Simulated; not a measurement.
# Collinear magnetic orders of Rb2CrBr2Cl2

Wanted: the moments of Rb2CrBr2Cl2 and the energy of each order that was tried.

Method: LDA; plane-wave spin-polarised DFT, collinear, default PAW files, self-consistent single point.

**1. Starting point**

It takes space group I4/mmm (No. 139, tetragonal). The conventional cell has a = 5.082 Å, b = 5.082 Å, c = 17.163 Å, α = 90.00°, β = 90.00°, γ = 90.00°. Rb has 4 Cl at 3.45 Å and 5 Br at 3.61 to 3.63 Å nearest. Cr has 4 Cl at 2.54 Å and 2 Br at 2.63 Å nearest. Nearest to Br lie 1 Cr at 2.63 Å and 5 Rb at 3.61 to 3.63 Å. Cl has 2 Cr at 2.54 Å and 4 Rb at 3.45 Å nearest. Farther neighbours and most contacts between anions are not listed.

**2. Run 1 (ferro +)**

The first start has every moment pointing the same way.

input.yaml reads:

```yaml
crystal:
  lattice:
    - [-2.540945, 2.540945, 8.58171]
    - [2.540945, -2.540945, 8.58171]
    - [2.540945, 2.540945, -8.58171]
  atoms:
    - { symbol: Rb, position: [0.635542, 0.635542, 0.0] }
    - { symbol: Rb, position: [0.364458, 0.364458, 0.0] }
    - { symbol: Cr, position: [0.0, 0.0, 0.0], spin: 3.0 }
    - { symbol: Br, position: [0.846863, 0.846863, 0.0] }
    - { symbol: Br, position: [0.153137, 0.153137, 0.0] }
    - { symbol: Cl, position: [0.5, 0.0, 0.5] }
    - { symbol: Cl, position: [0.0, 0.5, 0.5] }
magnetization:
  spin_polarized: true
kpoints:
  mp_grid: { grid: [8, 8, 8] }
hamiltonian:
  xc: lda
scf:
  occupations: { method: fermi_dirac, width: 0.02 }
  lower_state_search: "off"
checkpoint:
  write: ground.run
  compress: false
  write_wavefunctions: false
  write_every: 100000
output:
  write_density: true
  write_potential: true
  elf: true
  volumetric_format: npy
```

Launch:

```sh
$ dft run input.yaml --threads 4 --pin off --max-ram 8192MiB --backend cpu --events-out ev --progress --plain --runs-dir out
```

Numbers of over 12 decimals in the logs are rounded to 6 here.

Output:

```text
basis.fft_grid_basis auto: the FFT boxes are laid along the combinations [[1, -1, 0], [0, 1, 0], [1, 0, 1]] of the cell's own vectors, 7.187, 9.304 and 5.082 Å long. The dense box has 50×64×36 points. Along the cell's own vectors, as sized, it would have 64×64×64, 2.28 times as many. Of the 16 symmetry operations that the crystal satisfies within crystal.symmetry.tolerance (time reversal apart; of a slab, those that  [...]
Engine: dft, aarch64-unknown-linux-gnu
Pseudopotentials: kind: paw
Pseudopotential: Rb, paw, valence charge 9, recommended cutoff 420 eV (normal), Rb.paw
Pseudopotential: Cr, paw, valence charge 14, recommended cutoff 420 eV (normal), Cr.paw
Pseudopotential: Br, paw, valence charge 7, recommended cutoff 420 eV (normal), Br.paw
Pseudopotential: Cl, paw, valence charge 7, recommended cutoff 420 eV (normal), Cl.paw
Functional definition: SPW92
  exchange = slater_x
  correlation = pw_c
Crystal: 7 atoms, lattice volume = 221.628 Å³
Basis set: ecut = 420 eV, 4349 PW (Γ), FFT grids on a1−a2, a2, a1+a3
Bands: 39, of which v1, the nominal top of the filled ones, is band 30 counted from 1 (29 counted from 0)
Symmetry: 16 space group operations
Space group: I4/mmm (ITA 139), of the structure as read, at distance tolerance 6.1e-5 Å
Magnetic group: BNS 139.531 (UNI 1191), of the structure as read, at distance tolerance 6.1e-5 Å
k-points: 59 of 512
Non-local potential: Rb, projectors of the file, l = 0: 3, l = 1: 2, l = 2: 2
Non-local potential: Cr, projectors of the file, l = 0: 3, l = 1: 2, l = 2: 3, l = 3: 1
Non-local potential: Br, projectors of the file, l = 0: 2, l = 1: 2, l = 2: 2
Non-local potential: Cl, projectors of the file, l = 0: 2, l = 1: 2, l = 2: 2
PAW form: soft (Blöchl's): semilocal exchange-correlation on the pseudo side does not see the compensation charge
PAW frozen core: Rb, regenerated for the run's functional, and the local potential with it (the file was generated under x = pbe(κ = 0.804, μ = 0.219515), c = pbe(β = 0.066725))
PAW frozen core: Cr, regenerated for the run's functional, and the local potential with it (the file was generated under x = pbe(κ = 0.804, μ = 0.219515), c = pbe(β = 0.066725))
PAW frozen core: Br, regenerated for the run's functional, and the local potential with it (the file was generated under x = pbe(κ = 0.804, μ = 0.219515), c = pbe(β = 0.066725))
PAW frozen core: Cl, regenerated for the run's functional, and the local potential with it (the file was generated under x = pbe(κ = 0.804, μ = 0.219515), c = pbe(β = 0.066725))
PAW one-centre angular grid: Rb, 110 points (default); XC on 64 Gauss nodes
PAW one-centre angular grid: Cr, 590 points (default); XC on 64 Gauss nodes
PAW one-centre angular grid: Br, 110 points (default); XC on 64 Gauss nodes
PAW one-centre angular grid: Cl, 110 points (default); XC on 64 Gauss nodes
Initial density: superposition of atomic densities (chi_scale 0.1, normalization cell, long waves kept (reshape's long-wave potential 0.14 eV rms))
Starting moments: Σ|m| = 3 μB on 1 of 7 sites
Initial wavefunctions: pseudopotential atomic-orbital guess
Functional: x = slater, c = lda
SCF iter   1: F=—  HF=-17151.936704 eV  |F-HF|=—  |Δ(HF+E_count)|=         —  Δρ=4.00e-2 (↑4.00e-2 ↓2.53e-2)  dr2=6.46e0  dr2_m=1.46e0  M=4.000 μB ∫|m|=4.083 μB  β_m=0.30  ethr=3.10e-3  ⟨swp⟩=9.6  Hψ=22890  notcnv=0
preconditioner: auto → Kerker (q_TF=auto, 2.194 Å⁻¹)  [metal: Δε(μ)=0.023 eV  Ē_g=10.536 eV  σ=0.020 eV  W_gap=0.27  n_scr=32 (ndim 8)  ℏωp=17.3 eV  f_vac=0.033  D(μ)=2.23/eV (n_scr^D=10)]
spin=Collinear: Kerker preconditioning applied to the charge; magnetization (m = ρ↑ − ρ↓) channel mixes plain (no charge-response kernel on spin).
SCF iter   2: F=—  HF=-17150.995318 eV  |F-HF|=—  |Δ(HF+E_count)|=   9.41e-1  Δρ=2.17e-2 (↑2.17e-2 ↓2.03e-2)  dr2=3.18e0  dr2_m=6.16e-1  M=4.000 μB ∫|m|=4.089 μB  β_m=0.30  ethr=3.10e-3  ⟨swp⟩=3.3  Hψ=8591  notcnv=0  defer=374
SCF iter   3: F=—  HF=-17150.253078 eV  |F-HF|=—  |Δ(HF+E_count)|=   7.42e-1  Δρ=1.45e-2 (↑1.21e-2 ↓1.45e-2)  dr2=1.17e0  dr2_m=3.01e-1  M=4.000 μB ∫|m|=4.096 μB  β_m=0.30  ethr=3.10e-3  ⟨swp⟩=2.9  Hψ=7855  notcnv=0  defer=375
Mixer restart at iter 3: flushing history
spin-set hold released at iteration 3 (the charge has settled, or the pull on large starting moments outlasts its swing): the magnetisation degrees of freedom join the quasi-Newton model from the next iteration; the mixer history was flushed
SCF iter   4: F=—  HF=-17150.159839 eV  |F-HF|=—  |Δ(HF+E_count)|=   9.32e-2  Δρ=1.06e-2 (↑9.78e-3 ↓1.06e-2)  dr2=8.43e-1  dr2_m=1.72e-1  M=4.000 μB ∫|m|=4.111 μB  β_m=0.64  ethr=1.95e-3  ⟨swp⟩=1.9  Hψ=5782  notcnv=0  defer=369
SCF iter   5: F=—  HF=-17149.898441 eV  |F-HF|=—  |Δ(HF+E_count)|=   2.61e-1  Δρ=4.05e-3 (↑4.05e-3 ↓1.93e-3)  dr2=1.78e-1  dr2_m=7.90e-3  M=4.000 μB ∫|m|=4.154 μB  β_m=0.68  ethr=1.40e-3  ⟨swp⟩=3.6  Hψ=8017  notcnv=0  defer=371
SCF iter   6: F=—  HF=-17149.869045 eV  |F-HF|=—  |Δ(HF+E_count)|=   2.94e-2  Δρ=1.67e-3 (↑1.52e-3 ↓1.67e-3)  dr2=7.58e-2  dr2_m=3.78e-4  M=4.000 μB ∫|m|=4.168 μB  β_m=0.84  ethr=2.97e-4  ⟨swp⟩=2.9  Hψ=6956  notcnv=0  defer=391
SCF iter   7: F=—  HF=-17149.845642 eV  |F-HF|=—  |Δ(HF+E_count)|=   2.34e-2  Δρ=6.58e-4 (↑6.58e-4 ↓4.28e-4)  dr2=9.71e-3  dr2_m=1.24e-4  M=4.000 μB ∫|m|=4.170 μB  β_m=0.88  ethr=1.26e-4  ⟨swp⟩=3.7  Hψ=7167  notcnv=0  defer=400
SCF iter   8: F=—  HF=-17149.843855 eV  |F-HF|=—  |Δ(HF+E_count)|=   1.79e-3  Δρ=2.17e-4 (↑2.17e-4 ↓1.89e-4)  dr2=2.76e-3  dr2_m=8.41e-6  M=4.000 μB ∫|m|=4.171 μB  β_m=0.94  ethr=1.62e-5  ⟨swp⟩=3.3  Hψ=7233  notcnv=0  defer=400
SCF iter   9: F=—  HF=-17149.843381 eV  |F-HF|=—  |Δ(HF+E_count)|=   4.73e-4  Δρ=1.18e-4 (↑1.18e-4 ↓1.13e-4)  dr2=8.74e-4  dr2_m=1.74e-6  M=4.000 μB ∫|m|=4.172 μB  β_m=0.97  ethr=4.60e-6  ⟨swp⟩=1.1  Hψ=4286  notcnv=0  defer=400
SCF iter  10: F=—  HF=-17149.843203 eV  |F-HF|=—  |Δ(HF+E_count)|=   1.78e-4  Δρ=5.60e-5 (↑5.60e-5 ↓4.49e-5)  dr2=5.32e-5  dr2_m=3.08e-7  M=4.000 μB ∫|m|=4.172 μB  β_m=0.98  ethr=1.46e-6  ⟨swp⟩=2.3  Hψ=6597  notcnv=0  defer=400
SCF iter  11: F=—  HF=-17149.843063 eV  |F-HF|=—  |Δ(HF+E_count)|=   1.40e-4  Δρ=2.07e-5 (↑2.07e-5 ↓1.60e-5)  dr2=4.82e-6  dr2_m=7.23e-8  M=4.000 μB ∫|m|=4.172 μB  β_m=0.99  ethr=8.86e-8  ⟨swp⟩=2.1  Hψ=6702  notcnv=0  defer=400
SCF iter  12: F=—  HF=-17149.843067 eV  |F-HF|=—  |Δ(HF+E_count)|=   3.66e-6  Δρ=1.42e-5 (↑1.42e-5 ↓5.40e-6)  dr2=8.86e-7  dr2_m=6.31e-8  M=4.000 μB ∫|m|=4.172 μB  β_m=1.00  ethr=8.04e-9  ⟨swp⟩=2.3  Hψ=7327  notcnv=0  defer=400
SCF iter  13: F=—  HF=-17149.843067 eV  |F-HF|=—  |Δ(HF+E_count)|=   1.15e-7  Δρ=3.80e-6 (↑3.80e-6 ↓2.33e-6)  dr2=1.38e-7  dr2_m=2.86e-9  M=4.000 μB ∫|m|=4.172 μB  β_m=1.00  ethr=1.48e-9  ⟨swp⟩=2.1  Hψ=5904  notcnv=0  defer=400
SCF iter  14: F=-17149.843067 eV  HF=-17149.843067 eV  |F-HF|=2.55e-8  |Δ(HF+E_count)|=   2.88e-8  Δρ=2.92e-6 (↑2.92e-6 ↓1.16e-6)  dr2=4.23e-8  dr2_m=2.17e-9  M=4.000 μB ∫|m|=4.172 μB  ethr=1.67e-10  ⟨swp⟩=13.5  Hψ=20431  notcnv=0
SCF 1 converged in 14 iterations: F = -17149.843067 eV  dr2 = 4.23e-8
  greatest PAW one-centre occupation: 1.000 electrons in one spin orbital (limit 2), on the Cr atom at site 2 (counted from 0), in its partial waves of l = 0
SCF converged after 14 iterations
Magnetization: 4.0000 μB (32.0000 up, 28.0000 down)
Absolute magnetization: 4.1689 μB (∫|ρ↑−ρ↓|, with the PAW one-centre terms)
Spin contamination: 0.0364 ħ² per cell (⟨S²⟩ above its minimum at these occupations)
Per-site moments (μB) at R_I (Å): [(0.00146654, 1.421083), (0.00146654, 1.421083), (3.479641, 1.048140), (-0.00803629, 1.084196), (-0.00803629, 1.084196), (0.018248, 1.048140), (0.018248, 1.048140)]
Free energy (F): -17149.843067 eV
Harris-Foulkes:  -17149.843067 eV  (|F-HF|=2.55e-8)
Internal energy: -17149.838776 eV  (E = F + TS)
E sigma→0 (E₀):  -17149.840922 eV
Entropy (-TS):   -0.004291 eV (-0.613 meV/atom)
Fermi energy:    4.537470 eV
--- Per-component energies (eV) ---
  E_band       = -582.860568
  E_kinetic    = 1315.069196
  E_local      = -5304.861462  (includes V_loc(G=0)·N_el)
  E_nonlocal   = 647.885938
  E_hartree    = 2002.274541
  E_xc         = -1127.842724
  E_vxc        = -899.111562  (∫ρ·V_xc dr)
  E_paw        = -11764.412296  (= ΣΔE_a)
  E_vpaw       = -346.382886  (= ΣTr[D̂ρ^β])
  E_aug_tail   = 0.000558  (compensation charges beyond the density's cutoff)
  E_ewald      = -2919.654176
  E_core_change = 1.701649  (= ΣΔE_core)
  E_smearing   = -0.004291  (= −TS)
  E_closure    = 0.000000  (closes the sum)
  Σ components = -17149.843067   (vs F -17149.843067, Δ=0.00e0)
--- Band table (eV; the first three rows and the last of 118) ---
  k-point 0 ↑: bands = [... 26 lower, 1.8398, 1.8398, 2.9239, 3.2884, 3.2884, 3.4647, 3.9256, 6.1368, ... 5 higher]
  k-point 1 ↑: bands = [... 26 lower, 1.7576, 1.7893, 3.1222, 3.3182, 3.3239, 3.7668, 4.1459, 6.6011, ... 5 higher]
  k-point 2 ↑: bands = [... 26 lower, 1.6771, 1.8208, 3.4235, 3.4386, 3.4397, 4.4661, 4.5200, 7.6138, ... 5 higher]
  k-point 58 ↓: bands = [... 26 lower, 1.7454, 1.7454, 5.7185, 6.0851, 6.0851, 6.2561, 6.3661, 7.1815, ... 5 higher]
```

Elapsed: 25 s, on 4 threads of Arm Neoverse V1, shared host; peak memory 1 GiB.

Reading the cycles: dr2 is the Hartree energy of the density residual (eV), the measure of convergence; HF is the Harris–Foulkes estimate of the energy, which meets the free energy F at convergence.

Site moment by atom:

```tsv
atom	site moment (μB)
Rb1	0.00
Rb2	0.00
Cr3	3.48
Br4	-0.01
Br5	-0.01
Cl6	0.02
Cl7	0.02
```

The run ends ferromagnetic, with moments up to 3.48 μB.

Spin density in the ac plane of the conventional cell at fractional y = 0.000, with atoms of Rb and Cr and Br and Cl within 0.2 Å of it.

Ten even steps from '0' (0.0 e/Å³) to '9' (3.2 e/Å³), each cell a mean:
```
63000000000015
00000000000000
00000000000000
00000000000000
00000000000000
00000000000000
00000000000000
00000000000000
00000000000000
00000000000000
00000000000000
00000000000000
00000000000000
00000000000000
00000000000000
00000000000000
00000000000000
00000000000000
00000000000000
00000000000000
00000000000000
00000000000000
00000000000000
94000000000027
```
Columns run along a (5.1 Å), rows up along c (17.2 Å), edges of the conventional cell, whose origin can differ from the input's. Atoms in or near the plane, at fractional coordinates: Rb at (0.00, 0.64), Rb at (0.00, 0.36), Cr at (0.00, 0.00), Br at (0.00, 0.85), Br at (0.00, 0.15), Cl at (0.50, 0.50), Cl at (0.50, 0.00).

Valence density in the ac plane of the conventional cell at fractional y = 0.000, with atoms of Rb and Cr and Br and Cl within 0.2 Å of it. It is the smooth field of the valence electrons, not physical close to the nuclei.

Ten steps, logarithmic in the rise over the least value, from '0' (0 e/Å³) to '9' (13 e/Å³), each cell a mean:
```
97323455532258
22111222211122
44310000001234
24421000001343
44310000001244
11100000000011
10000000000001
54210000000134
56420000001355
55310000001245
11001233321011
00013554542000
00013455532000
22101222210112
55410000001355
55420000001355
43200000000123
00000000000000
22100000000112
44320000001344
34421000001344
43210000001234
33111233321123
98423554542269
```
Columns run along a (5.1 Å), rows up along c (17.2 Å), edges of the conventional cell, whose origin can differ from the input's. Atoms in or near the plane, at fractional coordinates: Rb at (0.00, 0.64), Rb at (0.00, 0.36), Cr at (0.00, 0.00), Br at (0.00, 0.85), Br at (0.00, 0.15), Cl at (0.50, 0.50), Cl at (0.50, 0.00).

ELF in the ac plane of the conventional cell at fractional y = 0.000, with atoms of Rb and Cr and Br and Cl within 0.2 Å of it. It is the smooth field of the valence electrons, not physical close to the nuclei.

Values, 24 rows by 14 columns, each cell a mean:
```
0.68 0.52 0.21 0.23 0.64 0.82 0.75 0.70 0.81 0.76 0.41 0.15 0.37 0.64
0.35 0.32 0.23 0.14 0.23 0.49 0.68 0.71 0.59 0.35 0.15 0.18 0.29 0.34
0.69 0.77 0.73 0.50 0.20 0.07 0.10 0.12 0.08 0.11 0.35 0.64 0.78 0.72
0.08 0.48 0.86 0.80 0.55 0.18 0.02 0.01 0.08 0.37 0.71 0.86 0.74 0.18
0.63 0.79 0.83 0.74 0.52 0.19 0.02 0.01 0.08 0.37 0.66 0.80 0.83 0.69
0.53 0.50 0.44 0.32 0.17 0.05 0.01 0.00 0.02 0.10 0.25 0.39 0.48 0.52
0.22 0.18 0.10 0.04 0.01 0.00 0.00 0.00 0.00 0.01 0.02 0.07 0.15 0.20
0.79 0.78 0.66 0.35 0.06 0.01 0.01 0.01 0.01 0.02 0.18 0.53 0.75 0.79
0.28 0.71 0.85 0.62 0.14 0.01 0.01 0.01 0.01 0.04 0.38 0.79 0.83 0.47
0.74 0.81 0.71 0.33 0.07 0.12 0.21 0.23 0.17 0.07 0.17 0.56 0.80 0.77
0.42 0.31 0.14 0.15 0.44 0.69 0.79 0.80 0.76 0.58 0.26 0.10 0.23 0.39
0.01 0.02 0.14 0.54 0.81 0.86 0.70 0.57 0.81 0.86 0.70 0.31 0.05 0.01
0.04 0.03 0.11 0.46 0.78 0.86 0.77 0.71 0.84 0.84 0.64 0.24 0.04 0.03
0.60 0.48 0.25 0.12 0.30 0.56 0.70 0.72 0.64 0.43 0.16 0.15 0.38 0.56
0.59 0.79 0.79 0.44 0.08 0.05 0.11 0.12 0.08 0.04 0.23 0.67 0.83 0.68
0.40 0.75 0.85 0.60 0.14 0.01 0.01 0.01 0.01 0.04 0.37 0.78 0.84 0.55
0.74 0.68 0.52 0.23 0.04 0.01 0.01 0.01 0.01 0.01 0.12 0.40 0.62 0.72
0.15 0.13 0.09 0.04 0.02 0.01 0.00 0.00 0.00 0.01 0.03 0.06 0.11 0.15
0.68 0.65 0.58 0.45 0.26 0.07 0.01 0.01 0.03 0.16 0.37 0.53 0.62 0.67
0.45 0.71 0.86 0.78 0.57 0.21 0.03 0.01 0.09 0.41 0.70 0.83 0.82 0.55
0.15 0.53 0.85 0.77 0.49 0.15 0.02 0.01 0.06 0.31 0.67 0.84 0.75 0.26
0.74 0.74 0.63 0.38 0.14 0.11 0.20 0.23 0.15 0.10 0.25 0.53 0.71 0.74
0.29 0.25 0.17 0.14 0.34 0.62 0.78 0.80 0.71 0.48 0.20 0.14 0.22 0.28
0.81 0.63 0.24 0.25 0.68 0.82 0.68 0.57 0.78 0.79 0.45 0.16 0.45 0.76
```
Columns run along a (5.1 Å), rows up along c (17.2 Å), edges of the conventional cell, whose origin can differ from the input's. Atoms in or near the plane, at fractional coordinates: Rb at (0.00, 0.64), Rb at (0.00, 0.36), Cr at (0.00, 0.00), Br at (0.00, 0.85), Br at (0.00, 0.15), Cl at (0.50, 0.50), Cl at (0.50, 0.00).

(Part 1 of 2 ends here.)

[Logs and program files are shortened in this print: banners, set-up blocks, solver, clock and traceback lines can be left out without a mark of their own.]

[Logs are printed without paths, hosts, clocks, repeated set-up lines and the standing remarks that a program may print on its own settings, such as how far it seeks lower states.]

[Hosts, paths, dates, database ids (printed as entryN), source tags and the programs' standing remarks are cut or masked in the printed files.]

[Where a cell is said to come from a database of computed structures, the database is the Materials Project.]
